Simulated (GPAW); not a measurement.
# SiC (Moissanite 3C): convergence and level of theory in optics

Settings are changed, step by step, from a base run on SiC (Moissanite 3C).

Program: GPAW 26.7.0. Level of theory: DFT, PBE, plane-wave PAW (GPAW data sets), scalar-relativistic, RPA, optical limit. Results are calculated unless marked as measured.

### Step 1. Set-up

The structure is cubic, space group F-43m (No. 216). The conventional cell has a = 4.358 Å, b = 4.358 Å, c = 4.358 Å, α = 90.00°, β = 90.00°, γ = 90.00°. Nearest to Si lie 4 C at 1.89 Å. Nearest to C lie 4 Si at 1.89 Å. Farther neighbours are not listed.

### Step 2. Ground state

The self-consistent density comes first; it also tells whether there is a gap, which decides the occupations and the need for a Drude term.

This step: DFT, PBE, plane-wave PAW (GPAW data sets), scalar-relativistic, ground state (GPAW 26.7.0).

gs.py

```python
from ase import Atoms
from ase.dft.bandgap import bandgap
from gpaw import GPAW, PW, FermiDirac

atoms = Atoms(['Si', 'C'],
              cell=[[0.000000000000, 2.179000000000, 2.179000000000],
                    [2.179000000000, 0.000000000000, 2.179000000000],
                    [2.179000000000, 2.179000000000, 0.000000000000]],
              scaled_positions=[[0.000000000000, 0.000000000000, 0.000000000000],
                                [0.750000000000, 0.750000000000, 0.750000000000]],
              pbc=[True, True, True])
atoms.calc = GPAW(mode=PW(550), xc='PBE', kpts={'size': (9, 9, 9), 'gamma': True},
                  occupations=FermiDirac(0.05), maxiter=150, txt='gs.txt')
print('energy (eV)', atoms.get_potential_energy())
print('Fermi level (eV)', atoms.calc.get_fermi_level())
print('valence electrons', atoms.calc.get_number_of_electrons())
print('gap (eV)', bandgap(atoms.calc, output=None)[0])
print('direct gap (eV)', bandgap(atoms.calc, direct=True, output=None)[0])
atoms.calc.write('gs.gpw')
```

Started as:

```sh
> OMP_NUM_THREADS=1 python gs.py
```

Numbers of over 12 decimals in the logs are rounded to 6 here.

Log:

```text
__  _  _
 | _ |_)|_||  |
 |__||  | ||/\| - 26.7.0

Versions:
  Python: 3.12.14
  ASE:    3.29.0
  Numpy:  2.5.5
  Scipy:  1.18.1
  Libxc:  7.0.0

Input parameters:
  mode=PW(ecut=550.0),
  kpts=MonkhorstPack(size=(9, 9, 9), gamma=True),
  maxiter=150,
  occupations=Occupations(name='fermi-dirac', width=0.05, fixmagmom=False),
  xc=XC(name='PBE')

Diagonalizing LCAO Hamiltonian
Converting LCAO to pw mode

[...]
|          6 |        15.550 |     0.000 |
|          7 |        15.550 |     0.000 |

Gap: 1.496 eV
Transition (v -> c):
  (s=0, k=0, n=3, [0.00, 0.00, 0.00]) -> (s=0, k=30, n=4, [0.44, 0.44, 0.00])
Direct/indirect transitions are different
Direct gap: 4.622 eV
Transition at: (s=0, k=30, n=3, [0.44, 0.44, 0.00])

--- standard output ---
energy (eV) -14.970628
Fermi level (eV) 8.993442
valence electrons 8.0
gap (eV) 1.495812
direct gap (eV) 4.622340
[key lines of the parts left out:]
Converged in 8 steps
Free energy:     -14.970628
dipole moment: (-8.048186, -8.048186, -8.048186)  # |e|*Ang
```

The job ended after 5.6 s (1 thread of Arm Neoverse V1, shared host; peak memory 0.14 GiB).

This step gave:

| Property | Result |
| --- | --- |
| energy | -14.97 eV |
| Fermi energy | 8.993 eV |
| gap on the k-mesh | 1.496 eV |
| direct gap on the mesh | 4.622 eV |
| electrons | 8 |

There is a gap, 1.50 eV on this mesh (points off the mesh can give less), so no carriers' term is needed.

### Step 3. Bands for the response

At the fixed density, many empty bands are solved on the mesh of the response, since the spectrum sums over them.

This step: DFT, PBE, plane-wave PAW (GPAW data sets), scalar-relativistic, bands at fixed density (GPAW 26.7.0).

nscf.py

```python
from ase.dft.bandgap import bandgap
from gpaw import GPAW, FermiDirac

calc = GPAW('gs.gpw').fixed_density(kpts={'size': (16, 16, 16), 'gamma': True}, nbands=25, convergence={'bands': 19},
                                    occupations=FermiDirac(0.001), txt='nscf.txt')
print('gap (eV)', bandgap(calc, output=None)[0])
print('direct gap (eV)', bandgap(calc, direct=True, output=None)[0])
print('top band over the Fermi level (eV)', min(calc.get_eigenvalues(kpt=k)[18] for k in range(len(calc.get_ibz_k_points()))) - calc.get_fermi_level())
calc.write('full.gpw', mode='all')
```

Started as:

```sh
> OMP_NUM_THREADS=1 python nscf.py
```

Log:

```text
Diagonalizing LCAO Hamiltonian
Converting LCAO to pw mode
convergence criteria:
- Maximum integral of absolute [eigenst]ate change: 4e-08 eV^2 / valence electron
maximum number of iterations: 150

SCF iterations
|iter     |      energy | eigst |  dens |
|iter:   1||             | +3.18 |       |
|iter:   2||             | +1.41 |       |
|iter:   3||             | -1.00 |       |
|iter:   4||             | -2.69 |       |
|iter:   5||             | -4.69 |       |
|iter:   6||             | -6.19 |       |
|iter:   7||             | -7.47c|       |
SCF steps: 7
  __  _  _
 | _ |_)|_||  |
 |__||  | ||/\| - 26.7.0

Versions:
  Python: 3.12.14
  ASE:    3.29.0
  Numpy:  2.5.5
  Scipy:  1.18.1
  Libxc:  7.0.0

Input parameters:
  mode=PW(ecut=550.0),
  convergence={'bands': 19},
  gpts=array([18, 18, 18]),
  kpts=MonkhorstPack(size=(16, 16, 16), gamma=True),
  maxiter=150,
  nbands=25,
  occupations=Occupations(name='fermi-dirac', width=0.001, fixmagmom=False),
  parallel={},
  xc=XC(name='PBE')

--- standard output ---
gap (eV) 1.350157
direct gap (eV) 4.542540
top band over the Fermi level (eV) 32.398518
```

The job ended after 37 s (1 thread; peak memory 0.2 GiB).

Read-outs, printed or worked out from the files:

```
gap on the k-mesh      : 1.350 eV
direct gap on the mesh : 4.543 eV
```

### Step 4. Dielectric function, RPA

Transitions between filled and empty bands, summed over the zone, give the optical response, so mesh, band count and broadening shape it.

The induced potential is part of this response.

This step: DFT, PBE, plane-wave PAW (GPAW data sets), scalar-relativistic, RPA, optical limit (GPAW 26.7.0).

df.py

```python
from gpaw.response.df import DielectricFunction

df = DielectricFunction('full.gpw', frequencies={'type': 'nonlinear', 'domega0': 0.03, 'omega2': 8},
                        ecut=70,
                        eta=0.12,
                        nbands=19,
                        txt='df.txt')
for direction in ['x']:
    df.get_dielectric_function(xc='RPA', direction=direction, filename=f'df_{direction}.csv')
```

Started as:

```sh
> OMP_NUM_THREADS=1 python df.py
```

Log:

```text
Using integrator: PointIntegrator
NonLinearFrequencyDescriptor(from 0.000 to 58.017 eV, 484 points)
Nonperiodic BCs:  [False False False]
Using integrator: PointIntegrator
NonLinearFrequencyDescriptor(from 0.000 to 58.017 eV, 484 points)
Nonperiodic BCs:  [False False False]

Calculating chi0 body with:
    Ground state adapter containing:
    Number of spins: 1
    Number of kpoints: 4096
    Number of irreducible kpoints: 145
    Number of completely occupied states: 4
    Number of partially occupied states: 4

    Linear response parametrization:
    q_c: [0.0, 0.0, 0.0]
[...]
Calculating chi0 optical extensions with:
    Ground state adapter containing:
    Number of spins: 1
    Number of kpoints: 4096
    Number of irreducible kpoints: 145
    Number of completely occupied states: 4
    Number of partially occupied states: 4

    Linear response parametrization:
    Number of frequency points: 484
    Planewave cutoff: 70.0
    Number of bands: 19
    Number of planewaves: 27
    Broadening (eta): 0.12
Integrating chi0 head and wings.

Symmetries of q_c:
    Direct symmetries (Uq -> q): 24
    Indirect symmetries (TUq -> q): 24
In total 48 allowed symmetries.

145 groups of equivalent kpoints. 96.4599609375% reduction.

Integral kind: spectral function wings
```

It took 5.7 s on 1 thread; peak memory 0.23 GiB.

This step gave:

* electronic dielectric constant ε∞, mean over x, y and z (by symmetry where fewer were run): 6.630
* main peak of Im epsilon, first axis: 6.913 eV

The Im ε, E ∥ x has structure finer than the step of the table below, so its rows give means over 0.25 eV, whole bins alone (the curve runs from 0 to 14.0 eV). Peaks (eV: height): 6.930: 21.0, 8.269: 13.7.

Values under the direct gap are tails of Lorentzian lines. Im ε, E ∥ x against photon energy; means over each step:

photon energy (eV), Im ε, E ∥ x and a bar:
```
     0.25        0.0 
     0.50        0.0 
     0.75        0.0 
     1.00        0.0 
     1.25        0.0 
     1.50        0.0 
     1.75        0.1 
     2.00        0.1 
     2.25        0.1 
     2.50        0.1 
     2.75        0.1 
     3.00        0.1 
     3.25        0.1 
     3.50        0.2 
     3.75        0.2 
     4.00        0.3 
     4.25        0.5 #
     4.50        1.0 #
     4.75        1.9 ###
     5.00        2.6 ####
     5.25        4.1 ######
     5.50        5.4 ########
     5.75        6.8 ##########
     6.00        8.8 #############
     6.25       10.4 ################
     6.50       15.7 ########################
     6.75       19.5 ##############################
     7.00       19.6 ##############################
     7.25       12.0 ##################
     7.50        9.7 ###############
     7.75       10.5 ################
     8.00       10.1 ###############
     8.25       13.0 ####################
     8.50       10.9 #################
     8.75        9.2 ##############
     9.00        9.2 ##############
     9.25        8.3 #############
     9.50        7.9 ############
     9.75        6.9 ##########
    10.00        6.3 ##########
    10.25        6.0 #########
    10.50        4.6 #######
    10.75        3.8 ######
    11.00        3.2 #####
    11.25        3.0 #####
    11.50        3.6 ######
    11.75        3.8 ######
    12.00        3.4 #####
    12.25        2.5 ####
    12.50        2.3 ###
    12.75        2.3 ###
    13.00        2.0 ###
    13.25        1.9 ###
    13.50        1.9 ###
    13.75        1.8 ###
```

### Step 5. ALDA kernel with scissors of 2 eV

ALDA on top of RPA lets exchange and correlation respond too.

This step: DFT, PBE, plane-wave PAW (GPAW data sets), scalar-relativistic, linear-response TDDFT with the ALDA kernel, optical limit (GPAW 26.7.0).

df.py, as its differences from that of step 4:

```diff
@@ -6,4 +6,5 @@
                         nbands=19,
+                        eshift=2,
                         txt='df.txt')
 for direction in ['x']:
-    df.get_dielectric_function(xc='RPA', direction=direction, filename=f'df_{direction}.csv')
+    df.get_dielectric_function(xc='ALDA', direction=direction, filename=f'df_{direction}.csv')
```

Started as:

```sh
> OMP_NUM_THREADS=1 python df.py
```

Log:

```text
Using integrator: PointIntegrator
NonLinearFrequencyDescriptor(from 0.000 to 58.017 eV, 484 points)
Nonperiodic BCs:  [False False False]
Using integrator: PointIntegrator
NonLinearFrequencyDescriptor(from 0.000 to 58.017 eV, 484 points)
Nonperiodic BCs:  [False False False]

Calculating chi0 body with:
    Ground state adapter containing:
    Number of spins: 1
    Number of kpoints: 4096
    Number of irreducible kpoints: 145
    Number of completely occupied states: 4
    Number of partially occupied states: 4

    Linear response parametrization:
    q_c: [0.0, 0.0, 0.0]
[...]
Calculating chi0 optical extensions with:
    Ground state adapter containing:
    Number of spins: 1
    Number of kpoints: 4096
    Number of irreducible kpoints: 145
    Number of completely occupied states: 4
    Number of partially occupied states: 4

    Linear response parametrization:
    Number of frequency points: 484
    Planewave cutoff: 70.0
    Number of bands: 19
    Number of planewaves: 27
    Broadening (eta): 0.12
Integrating chi0 head and wings.

Symmetries of q_c:
    Direct symmetries (Uq -> q): 24
    Indirect symmetries (TUq -> q): 24
In total 48 allowed symmetries.

145 groups of equivalent kpoints. 96.4599609375% reduction.

Integral kind: spectral function wings
```

It took 6.3 s on 1 thread; peak memory 0.36 GiB.

Numbers from this step:

* electronic dielectric constant ε∞, mean over x, y and z (by symmetry where fewer were run): 5.698
* main peak of Im epsilon, first axis: 8.837 eV

The Im ε has structure finer than the step of the table below, so its rows give means over 0.25 eV, whole bins alone (the curve runs from 0 to 14.0 eV). Peaks (eV: height): base run 6.930: 21.0, 8.269: 13.7; ALDA kernel with scissors of 2 eV 8.831: 21.9, 10.235: 14.1.

The runs together. Im ε against photon energy; means over each step:

| photon energy (eV) | base run | ALDA kernel with scissors of 2 eV |
| --- | --- | --- |
| 0.25 | 0.00622 | 0.00314 |
| 0.50 | 0.0125 | 0.00630 |
| 0.75 | 0.0191 | 0.00952 |
| 1.00 | 0.0260 | 0.0128 |
| 1.25 | 0.0333 | 0.0163 |
| 1.50 | 0.0413 | 0.0199 |
| 1.75 | 0.0502 | 0.0237 |
| 2.00 | 0.0602 | 0.0278 |
| 2.25 | 0.0716 | 0.0322 |
| 2.50 | 0.0849 | 0.0370 |
| 2.75 | 0.101 | 0.0423 |
| 3.00 | 0.121 | 0.0481 |
| 3.25 | 0.146 | 0.0547 |
| 3.50 | 0.179 | 0.0621 |
| 3.75 | 0.226 | 0.0706 |
| 4.00 | 0.300 | 0.0804 |
| 4.25 | 0.453 | 0.0920 |
| 4.50 | 0.977 | 0.106 |
| 4.75 | 1.87 | 0.123 |
| 5.00 | 2.63 | 0.144 |
| 5.25 | 4.11 | 0.171 |
| 5.50 | 5.44 | 0.208 |
| 5.75 | 6.79 | 0.260 |
| 6.00 | 8.75 | 0.344 |
| 6.25 | 10.4 | 0.521 |
| 6.50 | 15.7 | 1.12 |
| 6.75 | 19.5 | 2.14 |
| 7.00 | 19.6 | 3.06 |
| 7.25 | 12.0 | 4.79 |
| 7.50 | 9.66 | 6.30 |
| 7.75 | 10.5 | 7.90 |
| 8.00 | 10.1 | 10.2 |
| 8.25 | 13.0 | 12.2 |
| 8.50 | 10.9 | 18.3 |
| 8.75 | 9.20 | 21.4 |
| 9.00 | 9.18 | 19.8 |
| 9.25 | 8.35 | 12.0 |
| 9.50 | 7.88 | 9.90 |
| 9.75 | 6.86 | 10.9 |
| 10.00 | 6.29 | 10.6 |
| 10.25 | 6.03 | 13.5 |
| 10.50 | 4.55 | 11.0 |
| 10.75 | 3.81 | 9.42 |
| 11.00 | 3.19 | 9.26 |
| 11.25 | 2.97 | 8.38 |
| 11.50 | 3.61 | 7.85 |
| 11.75 | 3.76 | 6.74 |
| 12.00 | 3.39 | 6.17 |
| 12.25 | 2.49 | 5.75 |
| 12.50 | 2.26 | 4.36 |
| 12.75 | 2.26 | 3.68 |
| 13.00 | 1.99 | 3.10 |
| 13.25 | 1.90 | 2.96 |
| 13.50 | 1.89 | 3.56 |
| 13.75 | 1.82 | 3.63 |

ε∞ goes from 6.63 to 5.70 and the main peak goes from 6.91 to 8.84 eV, at about the same cost with the bands' step included (this step alone took 6.3 s, against 5.7 s). Kernel and scissors change together here, so their effects are mixed.

### Step 6. Outcome

| Property | Result |
| --- | --- |
| electronic dielectric constant ε∞, mean over x, y and z (by symmetry where fewer were run) (RPA) | 6.63 |
| main peak of Im epsilon, first axis | 6.91 eV |

ε∞ moves in “ALDA kernel with scissors of 2 eV” (-14 %). On the mesh the gap is 1.35 eV and the least direct gap 4.54 eV, so on this mesh the band edges lie at different points. In the base spectrum excitons and phonon-assisted transitions are missing; PBE gaps are as a rule too small, which pulls the onset down and ε∞ up. The sum runs over mesh points, so small or evenly spaced maxima can still be ripples of the mesh.

[Machine, clock and banner lines and Python warnings are left out of the logs.]

[Logs are printed without paths, hosts, clocks, repeated set-up lines and the standing remarks that a program may print on its own settings, such as how far it seeks lower states.]

[Hosts, paths, dates, database ids (printed as entryN), source tags and the programs' standing remarks are cut or masked in the printed files.]
